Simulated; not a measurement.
# How many bands does the GW gap of Sr2TaGaO6 (I4/m) need?

Wanted: a G0W0 gap for Sr2TaGaO6 (I4/m) that is converged in bands and cutoff, or an estimate of the limit.

Main program and level: unnamed code; G0W0 on LDA, plane waves, PAW.

### Step 1. Starting point

Symmetry: I4/m, No. 87, tetragonal system. Conventional cell: a = 5.575 Å, b = 5.575 Å, c = 7.895 Å, α = 90.00°, β = 90.00°, γ = 90.00°. Nearest to Sr lie 12 O at 2.70 to 2.89 Å. Nearest to Ta lie 6 O at 1.97 to 1.98 Å. Nearest to Ga lie 6 O at 1.97 to 1.98 Å. O has 1 Ga at 1.97 Å and 1 Ta at 1.97 Å and 4 Sr at 2.79 Å nearest. O has 1 Ga at 1.98 Å and 1 Ta at 1.98 Å and 4 Sr at 2.70 to 2.89 Å nearest. Farther neighbours and most contacts between anions are not listed.

The cell and positions come from the Crystallography Open Database and are kept as given unless a step says otherwise. Spin-orbit coupling is left out unless a step names it.

### Step 2. 321 empty bands, screening to 110 eV

Now the one-shot GW correction: screening in the RPA, then the self-energy of the levels asked for. This step takes hard PAW files.

input.yaml

```yaml
crystal:
  lattice:
    - [-2.787695, 2.787695, 3.94745]
    - [2.787695, -2.787695, 3.94745]
    - [2.787695, 2.787695, -3.94745]
  atoms:
    - { symbol: Sr, position: [0.75, 0.25, 0.5] }
    - { symbol: Sr, position: [0.25, 0.75, 0.5] }
    - { symbol: Ta, position: [0.5, 0.5, 0.0] }
    - { symbol: Ga, position: [0.0, 0.0, 0.0] }
    - { symbol: O, position: [0.2499, 0.2499, 0.0] }
    - { symbol: O, position: [0.7501, 0.7501, 0.0] }
    - { symbol: O, position: [0.2327, 0.2671, 0.4998] }
    - { symbol: O, position: [0.2671, 0.7673, 0.0344] }
    - { symbol: O, position: [0.7673, 0.7329, 0.5002] }
    - { symbol: O, position: [0.7329, 0.2327, 0.9656] }
kpoints:
  mp_grid: { grid: [4, 4, 4] }
hamiltonian:
  xc: lda
  pseudopotentials: { kind: paw, source: dft }
scf:
  occupations: { method: fixed }
gw:
  n_empty_bands: 321
  ecut_chi: 110.0
  qp_bands: [v3, c3]
  qp_kpoints: band_edges
  screening: { model: contour_deformation }
```

Run with:

```console
$ dft run input.yaml --threads 4 --pin off --max-ram 138240MiB --backend cuda --events-out ev --progress --plain --runs-dir out --devices 1 --max-vram 26GiB
```

Numbers of over 12 decimals in the logs are rounded to 6 here.

What it wrote:

```text
GPUs: using 1 of 1 available (devices: 1).
Engine: dft, x86_64-unknown-linux-gnu
Pseudopotentials: kind: paw
Pseudopotential: Sr, paw, valence charge 10, recommended cutoff 350 eV (normal), Sr.paw
Pseudopotential: Ta, paw, valence charge 27, recommended cutoff 520 eV (normal), Ta.paw
Pseudopotential: Ga, paw, valence charge 21, recommended cutoff 1020 eV (normal), Ga.paw
Pseudopotential: O, paw, valence charge 6, recommended cutoff 930 eV (normal), O.paw
Functional definition: SPW92
  exchange = slater_x
  correlation = pw_c
device memory: the entry about to start is reckoned to put 6.4 GiB on a device that reports 72.3 GiB free (of which the cap on the GPU budget leaves the run 26.0 GiB)
GPU FFT provider: cuFFT
GPU libraries: cuBLAS 13.8.2, cuFFT 12.4.0, cuSOLVER 12.3.4
Crystal: 10 atoms, lattice volume = 122.706 Å³
Basis set: ecut = 1020 eV, 9185 PW (Γ)
Bands: 63, of which v1, the nominal top of the filled ones, is band 52 counted from 1 (51 counted from 0)
Symmetry: 8 space group operations
Space group: I4/m (ITA 87), of the structure as read, at distance tolerance 5.0e-5 Å
k-points: 14 of 64
Non-local potential: Sr, projectors of the file, l = 0: 2, l = 1: 2, l = 2: 2, l = 3: 1
Non-local potential: Ta, projectors of the file, l = 0: 3, l = 1: 3, l = 2: 2, l = 3: 3
Non-local potential: Ga, projectors of the file, l = 0: 3, l = 1: 3, l = 2: 3, l = 3: 2
Non-local potential: O, projectors of the file, l = 0: 2, l = 1: 2, l = 2: 1
PAW form: soft (Blöchl's): semilocal exchange-correlation on the pseudo side does not see the compensation charge
PAW frozen core: Sr, regenerated for the run's functional, and the local potential with it (the file was generated under x = pbe(κ = 0.804, μ = 0.219515), c = pbe(β = 0.066725))
PAW frozen core: Ta, regenerated for the run's functional, and the local potential with it (the file was generated under x = pbe(κ = 0.804, μ = 0.219515), c = pbe(β = 0.066725))
PAW frozen core: Ga, regenerated for the run's functional, and the local potential with it (the file was generated under x = pbe(κ = 0.804, μ = 0.219515), c = pbe(β = 0.066725))
PAW frozen core: O, regenerated for the run's functional, and the local potential with it (the file was generated under x = pbe(κ = 0.804, μ = 0.219515), c = pbe(β = 0.066725))
PAW one-centre angular grid: Sr, 194 points (default); XC on 64 Gauss nodes
PAW one-centre angular grid: Ta, 590 points (default); XC on 96 Gauss nodes
PAW one-centre angular grid: Ga, 590 points (default); XC on 64 Gauss nodes
PAW one-centre angular grid: O, 110 points (default); XC on 64 Gauss nodes
Initial density: superposition of atomic densities (chi_scale 0.1, normalization cell, long waves kept (reshape's long-wave potential 0.01 eV rms))
Initial wavefunctions: pseudopotential atomic-orbital guess
GPU buffer pool allocated for 373248 grid points (all kernels)
GPU transforms: local potential and band sums: pruned to the plane-wave sphere, on 64×64×64
Functional: x = slater, c = lda
SCF iter   1: F=—  HF=-35106.105582 eV  |F-HF|=—  |Δ(HF+E_count)|=         —  Δρ=8.40e-2  dr2=7.20e0  ethr=3.10e-3  ⟨swp⟩=5.6  Hψ=2888  notcnv=0  defer=108
preconditioner: auto → Resta (q_TF=auto, 2.654 Å⁻¹)  ε∞=4.3  [insulator: Δε(μ)=2.990 eV  Ē_g=17.036 eV  n_scr=50 (ndim 8)  ℏωp=30.7 eV  f_vac=0.000  ε∞_Penn≈4.3]
SCF iter   2: F=—  HF=-35104.361890 eV  |F-HF|=—  |Δ(HF+E_count)|=    1.74e0  Δρ=3.22e-2  dr2=1.08e0  ethr=3.10e-3  ⟨swp⟩=3.9  Hψ=1955  notcnv=0  defer=113
SCF iter   3: F=—  HF=-35104.053189 eV  |F-HF|=—  |Δ(HF+E_count)|=   3.09e-1  Δρ=1.75e-2  dr2=3.23e-1  ethr=1.04e-3  ⟨swp⟩=2.9  Hψ=1453  notcnv=0  defer=116
SCF iter   4: F=—  HF=-35103.951365 eV  |F-HF|=—  |Δ(HF+E_count)|=   1.02e-1  Δρ=4.12e-3  dr2=1.60e-2  ethr=3.11e-4  ⟨swp⟩=3.1  Hψ=1565  notcnv=0  defer=121
SCF iter   5: F=—  HF=-35103.948669 eV  |F-HF|=—  |Δ(HF+E_count)|=   2.70e-3  Δρ=2.02e-3  dr2=2.59e-3  ethr=1.53e-5  ⟨swp⟩=3.4  Hψ=1668  notcnv=0  defer=126
SCF iter   6: F=—  HF=-35103.947609 eV  |F-HF|=—  |Δ(HF+E_count)|=   1.06e-3  Δρ=6.29e-4  dr2=2.23e-4  ethr=2.49e-6  ⟨swp⟩=2.0  Hψ=1560  notcnv=0  defer=125
SCF iter   7: F=—  HF=-35103.947589 eV  |F-HF|=—  |Δ(HF+E_count)|=   2.08e-5  Δρ=1.22e-4  dr2=1.21e-5  ethr=2.14e-7  ⟨swp⟩=2.0  Hψ=1412  notcnv=0  defer=121
SCF iter   8: F=—  HF=-35103.947593 eV  |F-HF|=—  |Δ(HF+E_count)|=   3.96e-6  Δρ=8.14e-5  dr2=3.65e-6  ethr=1.16e-8  ⟨swp⟩=2.0  Hψ=1476  notcnv=0  defer=109
SCF iter   9: F=—  HF=-35103.947592 eV  |F-HF|=—  |Δ(HF+E_count)|=   9.61e-7  Δρ=2.07e-5  dr2=3.21e-7  ethr=3.51e-9  ⟨swp⟩=2.0  Hψ=1524  notcnv=0  defer=109
SCF iter  10: F=-35103.947592 eV  HF=-35103.947592 eV  |F-HF|=1.30e-8  |Δ(HF+E_count)|=   5.89e-8  Δρ=6.69e-6  dr2=3.04e-8  ethr=9.62e-11  ⟨swp⟩=14.7  Hψ=4797  notcnv=0
SCF 1 converged in 10 iterations: F = -35103.947592 eV  dr2 = 3.04e-8
  greatest PAW one-centre occupation: 0.997 electrons in one spin orbital (limit 2), on the Ta atom at site 2 (counted from 0), in its partial waves of l = 3
device memory: the entry about to start is reckoned to put 7.7 GiB (of the 7.9 GiB reckoned in all, the device holds 0.2 GiB already) on a device that reports 72.1 GiB free (of which the cap on the GPU budget leaves the run 25.8 GiB)
NSCF: frozen V_eff on 14 k-points
the band table was solved once the SCF had ended and its energy, with any forces and stress, was formed, with the checks that follow a solve (3725 applications of the Hamiltonian). They found nothing against the state; the energy, forces and stress were not computed again (output.eigenvalues in the input reference)
device memory: the entry about to start is reckoned to put 7.8 GiB on a device that reports 72.2 GiB free (of which the cap on the GPU budget leaves the run 26.0 GiB)
NSCF: frozen V_eff on 14 k-points
G₀W₀ screening: q 1/14
[... further progress lines ...]
device memory: the entry about to start is reckoned to put 1.4 GiB on a device that reports 56.6 GiB free (of which the cap on the GPU budget leaves the run 26.0 GiB)
NSCF: frozen V_eff on 1 k-points
device memory: the entry about to start is reckoned to put 1.4 GiB on a device that reports 56.6 GiB free (of which the cap on the GPU budget leaves the run 26.0 GiB)
NSCF: frozen V_eff on 1 k-points
SCF converged after 10 iterations
Free energy (F): -35103.947592 eV
Harris-Foulkes:  -35103.947592 eV  (|F-HF|=1.30e-8)
Internal energy: -35103.947592 eV  (E = F + TS)
E sigma→0 (E₀):  -35103.947592 eV
Fermi energy:    10.537762 eV
--- Per-component energies (eV) ---
  E_band       = -1050.822793
  E_kinetic    = 3270.989829
  E_local      = -24300.095889  (includes V_loc(G=0)·N_el)
  E_nonlocal   = 5184.627670
  E_hartree    = 8586.896875
  E_xc         = -1688.170930
  E_vxc        = -1575.838445  (∫ρ·V_xc dr)
  E_paw        = -15039.326969  (= ΣΔE_a)
  E_vpaw       = -804.305168  (= ΣTr[D̂ρ^β])
  E_aug_tail   = 0.000636  (compensation charges beyond the density's cutoff)
  E_ewald      = -11123.147777
  E_core_change = 4.278962  (= ΣΔE_core)
  E_smearing   = -0.000000  (= −TS)
  E_closure    = -0.000000  (closes the sum)
  Σ components = -35103.947592   (vs F -35103.947592, Δ=0.00e0)
--- Band table (eV; the first three rows and the last of 14) ---
  k-point 0: bands = [... 48 lower, 9.9733, 10.4547, 10.5378, 10.5378, 14.5155, 14.5155, 14.5448, 15.6182, ... 7 higher]
  k-point 1: bands = [... 48 lower, 9.6614, 9.9851, 9.9971, 10.5084, 14.5970, 15.1155, 15.1333, 16.4720, ... 7 higher]
  k-point 2: bands = [... 48 lower, 9.0988, 9.5856, 9.5887, 10.4733, 14.6978, 15.3279, 15.7327, 16.0594, ... 7 higher]
  k-point 13: bands = [... 48 lower, 9.0190, 9.6229, 9.6229, 10.4467, 14.7122, 15.6844, 15.7422, 15.7422, ... 7 higher]
--- G₀W₀: contour deformation, 6 samples at zero and on the imaginary axis and 1 off it, 64 q-points, 321 empty bands' worth ---
  eigenvalues of the whole cell's RPA ε∞ on this k-mesh (on a slab, of 1 + 4πα/V) = 4.4481, 4.4481, 4.4640; static W/v taken at q = 0 is 0.224546
  gw.qp_kpoints: band_edges: 14 of 14 stored k-points solved, in 1 pass; an edge of the gap read off the rows below is read off those points alone
    ik  band        ε_KS         Σx   Σc(E_QP)       V_xc       Z   E_QP_lin       E_QP  E_QP is
     0    50     10.4547   -25.8847     4.5889   -20.8541  0.7573    10.0106    10.0130  root
     0    51     10.5378   -26.0761     4.6096   -21.0333  0.7571    10.1023    10.1046  root
     0    52     10.5378   -26.0761     4.6096   -21.0333  0.7571    10.1023    10.1046  root
     0    53     14.5155   -13.0887    -4.4777   -18.9065  0.8059    15.8734    15.8556  root
     0    54     14.5155   -13.0887    -4.4777   -18.9065  0.8059    15.8734    15.8556  root
     0    55     14.5448   -13.1259    -4.4928   -18.9614  0.8054    15.9055    15.8875  root
     1    50      9.9851   -25.6652     4.6057   -20.5772  0.7567     9.4998     9.5028  root
     1    51      9.9971   -25.6994     4.6080   -20.6097  0.7567     9.5124     9.5154  root
     1    52     10.5084   -26.0135     4.6098   -20.9663  0.7570    10.0686    10.0710  root
     1    53     14.5970   -13.0880    -4.6302   -19.0702  0.8049    15.9678    15.9489  root
     1    54     15.1155   -14.3789    -4.4974   -20.2910  0.7929    16.5527    16.5301  root
     1    55     15.1333   -14.3610    -4.5072   -20.2837  0.7926    16.5714    16.5487  root
     2    50      9.5856   -25.7976     4.5703   -20.7399  0.7577     9.0951     9.0982  root
     2    51      9.5887   -25.7883     4.5650   -20.7368  0.7577     9.0990     9.1022  root
     2    52     10.4733   -25.9328     4.6056   -20.8855  0.7570    10.0291    10.0315  root
     2    53     14.6978   -13.2087    -4.7838   -19.3586  0.8031    16.0841    16.0638  root
     2    54     15.3279   -14.7891    -4.5087   -20.8361  0.8025    16.8904    16.8661  root
     2    55     15.7327   -15.4314    -4.6989   -21.6242  0.7795    17.2559    17.2265  root
     3    50     10.1447   -25.6370     4.5899   -20.5765  0.7568     9.6713     9.6741  root
     3    51     10.1766   -25.6563     4.5944   -20.5943  0.7568     9.7062     9.7090  root
     3    52     10.3409   -25.8832     4.6319   -20.7932  0.7561     9.8802     9.8828  root
     3    53     14.7385   -13.4377    -4.5625   -19.3644  0.8020    16.1221    16.1027  root
     3    54     14.7916   -13.3529    -4.5202   -19.2408  0.8016    16.1789    16.1593  root
     3    55     14.8271   -13.3928    -4.5168   -19.2831  0.8008    16.2204    16.2005  root
[...]
12    54     15.1577   -14.0711    -4.6791   -20.1640  0.7937    16.5948    16.5715  root
    12    55     15.7367   -15.4560    -4.6966   -21.6465  0.7793    17.2601    17.2306  root
    13    50      9.6229   -25.8014     4.5675   -20.7490  0.7576     9.1349     9.1380  root
    13    51      9.6229   -25.8014     4.5675   -20.7490  0.7576     9.1349     9.1380  root
    13    52     10.4467   -25.9264     4.5956   -20.8883  0.7571    10.0019    10.0043  root
    13    53     14.7122   -13.2561    -4.7847   -19.4080  0.8026    16.0997    16.0793  root
    13    54     15.6844   -14.6029    -4.4780   -20.7050  0.8159    17.3320    17.3085  root
    13    55     15.7422   -15.4803    -4.6991   -21.6737  0.7791    17.2661    17.2366  root
```

Run time: 53 s. Hardware: 1 × NVIDIA H100 80GB HBM3 (shared by 3 runs) with 4 threads of AMD EPYC 7R13 (Zen 3), shared host; peak memory 2.4 GiB; 97 s of CPU time.

Numbers from this step:

```
bands summed                                 : 373
RPA ε∞ on this mesh (eigenvalues)            : 4.448, 4.448, 4.464
plane waves in the screening matrix          : 331
q-points in the mesh                         : 64
G0W0 gap on the mesh                         : 5.751 eV
k of the valence top                         : 0, 0, 0
k of the conduction bottom                   : 0, 0, 0
starting gap on the mesh                     : 3.978 eV
Z at the valence top                         : 0.7571
Z at the conduction bottom                   : 0.8059
least direct G0W0 gap on the computed points : 5.751 eV
```

The gap on the mesh goes from 3.98 eV to 5.75 eV, a correction of +1.77 eV. Between the two edge states, bare exchange in place of the xc potential would open the gap by 10.86 eV, and correlation takes back 9.09 eV.

### Step 3. 729 empty bands, screening to 190 eV

Another rung: the empty bands reach about as high as the screening cutoff, so the two stay in balance.

input.yaml: that of step 2 with these lines changed.

```diff
@@ -24,4 +24,4 @@
 gw:
-  n_empty_bands: 321
-  ecut_chi: 110.0
+  n_empty_bands: 729
+  ecut_chi: 190.0
   qp_bands: [v3, c3]
```

What it wrote:

```text
GPUs: using 1 of 1 available (devices: 1).
[...]
GPU FFT provider: cuFFT
GPU libraries: cuBLAS 13.8.2, cuFFT 12.4.0, cuSOLVER 12.3.4
Crystal: 10 atoms, lattice volume = 122.706 Å³
Basis set: ecut = 1020 eV, 9185 PW (Γ)
Bands: 63, of which v1, the nominal top of the filled ones, is band 52 counted from 1 (51 counted from 0)
Symmetry: 8 space group operations
[...]
k-points: 14 of 64
[...]
GPU buffer pool allocated for 373248 grid points (all kernels)
[...]
SCF iter   1: F=—  HF=-35106.105582 eV  |F-HF|=—  |Δ(HF+E_count)|=         —  Δρ=8.40e-2  dr2=7.20e0  ethr=3.10e-3  ⟨swp⟩=5.6  Hψ=2888  notcnv=0  defer=108
[...]
SCF iter  10: F=-35103.947592 eV  HF=-35103.947592 eV  |F-HF|=1.30e-8  |Δ(HF+E_count)|=   5.89e-8  Δρ=6.69e-6  dr2=3.04e-8  ethr=9.62e-11  ⟨swp⟩=14.7  Hψ=4797  notcnv=0
SCF 1 converged in 10 iterations: F = -35103.947592 eV  dr2 = 3.04e-8
[...]
NSCF: frozen V_eff on 14 k-points
[...]
G₀W₀ screening: q 1/14
[... further progress lines ...]
[...]
SCF converged after 10 iterations
Free energy (F): -35103.947592 eV
[...]
Internal energy: -35103.947592 eV  (E = F + TS)
E sigma→0 (E₀):  -35103.947592 eV
Fermi energy:    10.537762 eV
[...]
--- Band table (eV; the first three rows and the last of 14) ---
  k-point 0: bands = [... 48 lower, 9.9733, 10.4547, 10.5378, 10.5378, 14.5155, 14.5155, 14.5448, 15.6182, ... 7 higher]
  k-point 1: bands = [... 48 lower, 9.6614, 9.9851, 9.9971, 10.5084, 14.5970, 15.1155, 15.1333, 16.4720, ... 7 higher]
  k-point 2: bands = [... 48 lower, 9.0988, 9.5856, 9.5887, 10.4733, 14.6978, 15.3279, 15.7327, 16.0594, ... 7 higher]
  k-point 13: bands = [... 48 lower, 9.0190, 9.6229, 9.6229, 10.4467, 14.7122, 15.6844, 15.7422, 15.7422, ... 7 higher]
[...]
bands read: the sum over 781 bands ends inside a degenerate multiplet in 1 slot, whose members it reads at an even weight; the widest, k=13: bands 781 to 782 (counted from 1) at 1/2 each
[...]
0    50     10.4547   -25.8847     4.2837   -20.8541  0.7525     9.7007     9.7078  root
     0    51     10.5378   -26.0761     4.2994   -21.0333  0.7522     9.7874     9.7944  root
     0    52     10.5378   -26.0761     4.2994   -21.0333  0.7522     9.7874     9.7944  root
     0    53     14.5155   -13.0887    -4.6843   -18.9065  0.8036    15.6615    15.6491  root
     0    54     14.5155   -13.0887    -4.6843   -18.9065  0.8036    15.6615    15.6491  root
     0    55     14.5448   -13.1259    -4.6998   -18.9614  0.8032    15.6930    15.6804  root
     1    50      9.9851   -25.6652     4.3128   -20.5772  0.7521     9.2017     9.2099  root
     1    51      9.9971   -25.6994     4.3150   -20.6097  0.7521     9.2143     9.2224  root
[...]
13    52     10.4467   -25.9264     4.2900   -20.8883  0.7523     9.6915     9.6987  root
    13    53     14.7122   -13.2561    -4.9914   -19.4080  0.8004    15.8870    15.8726  root
    13    54     15.6844   -14.6029    -4.7514   -20.7050  0.8130    17.0508    17.0352  root
    13    55     15.7422   -15.4803    -4.9689   -21.6737  0.7758    16.9859    16.9667  root
```

Wall time 84 s (1 × NVIDIA H100 80GB HBM3 (shared by 3 runs) with 4 threads); peak memory 4.2 GiB.

This step gave:

- bands summed: 781
- RPA ε∞ on this mesh (eigenvalues): 4.437, 4.437, 4.454
- plane waves in the screening matrix: 725
- q-points in the mesh: 64
- G0W0 gap on the mesh: 5.855 eV
- k of the valence top: 0, 0, 0
- k of the conduction bottom: 0, 0, 0
- starting gap on the mesh: 3.978 eV
- Z at the valence top: 0.7522
- Z at the conduction bottom: 0.8036
- least direct G0W0 gap on the computed points: 5.855 eV

Against the run with 4×4×4 mesh, 321 empty bands, screening to 110 eV, hard PAW files, the gap moves by +0.10 eV.

### Step 4. 1236 empty bands, screening to 270 eV

input.yaml: that of step 3 with these lines changed.

```diff
@@ -24,4 +24,4 @@
 gw:
-  n_empty_bands: 729
-  ecut_chi: 190.0
+  n_empty_bands: 1236
+  ecut_chi: 270.0
   qp_bands: [v3, c3]
```

What it wrote:

```text
GPUs: using 1 of 1 available (devices: 1).
[...]
GPU FFT provider: cuFFT
GPU libraries: cuBLAS 13.8.2, cuFFT 12.4.0, cuSOLVER 12.3.4
Crystal: 10 atoms, lattice volume = 122.706 Å³
Basis set: ecut = 1020 eV, 9185 PW (Γ)
Bands: 63, of which v1, the nominal top of the filled ones, is band 52 counted from 1 (51 counted from 0)
Symmetry: 8 space group operations
[...]
k-points: 14 of 64
[...]
1    51      9.9971   -25.6994     4.1469   -20.6097  0.7501     9.0421     9.0544  root
[...]
13    52     10.4467   -25.9264     4.1146   -20.8883  0.7502     9.5121     9.5233  root
    13    53     14.7122   -13.2561    -5.1004   -19.4080  0.7996    15.7752    15.7637  root
    13    54     15.6844   -14.6029    -4.8979   -20.7050  0.8121    16.9008    16.8886  root
    13    55     15.7422   -15.4803    -5.1161   -21.6737  0.7746    16.8340    16.8195  root
[key lines of the parts left out:]
SCF converged after 10 iterations
Free energy (F): -35103.947592 eV
Fermi energy:    10.537762 eV
```

Run time: 3.2 min. Hardware: 1 × NVIDIA H100 80GB HBM3 (shared by 3 runs) with 4 threads; peak memory 7.6 GiB.

This step gave:

| Item | Value |
| --- | --- |
| bands summed | 1288 |
| RPA ε∞ on this mesh (eigenvalues) | 4.427, 4.427, 4.443 |
| plane waves in the screening matrix | 1243 |
| G0W0 gap on the mesh | 5.924 eV |
| k of the valence top | 0, 0, 0 |
| k of the conduction bottom | 0, 0, 0 |
| starting gap on the mesh | 3.978 eV |
| least direct G0W0 gap on the computed points | 5.924 eV |

Against the run with 4×4×4 mesh, 729 empty bands, screening to 190 eV, hard PAW files, the gap moves by +0.07 eV.

(Continued in part 2 of 2.)

[Paths, hosts, dates, memory and timing lines, banners, echoed tables and standing remarks are left out of the program output.]

[Logs are printed without paths, hosts, clocks, repeated set-up lines and the standing remarks that a program may print on its own settings, such as how far it seeks lower states.]

[Runs of the session that timed out or met a known fault of the program may be left out.]

[Cells called generated may have been cut or substituted from an entry of the Crystallography Open Database or the Materials Project.]

[Hosts, paths, dates, database ids (printed as entryN), source tags and the programs' standing remarks are cut or masked in the printed files.]
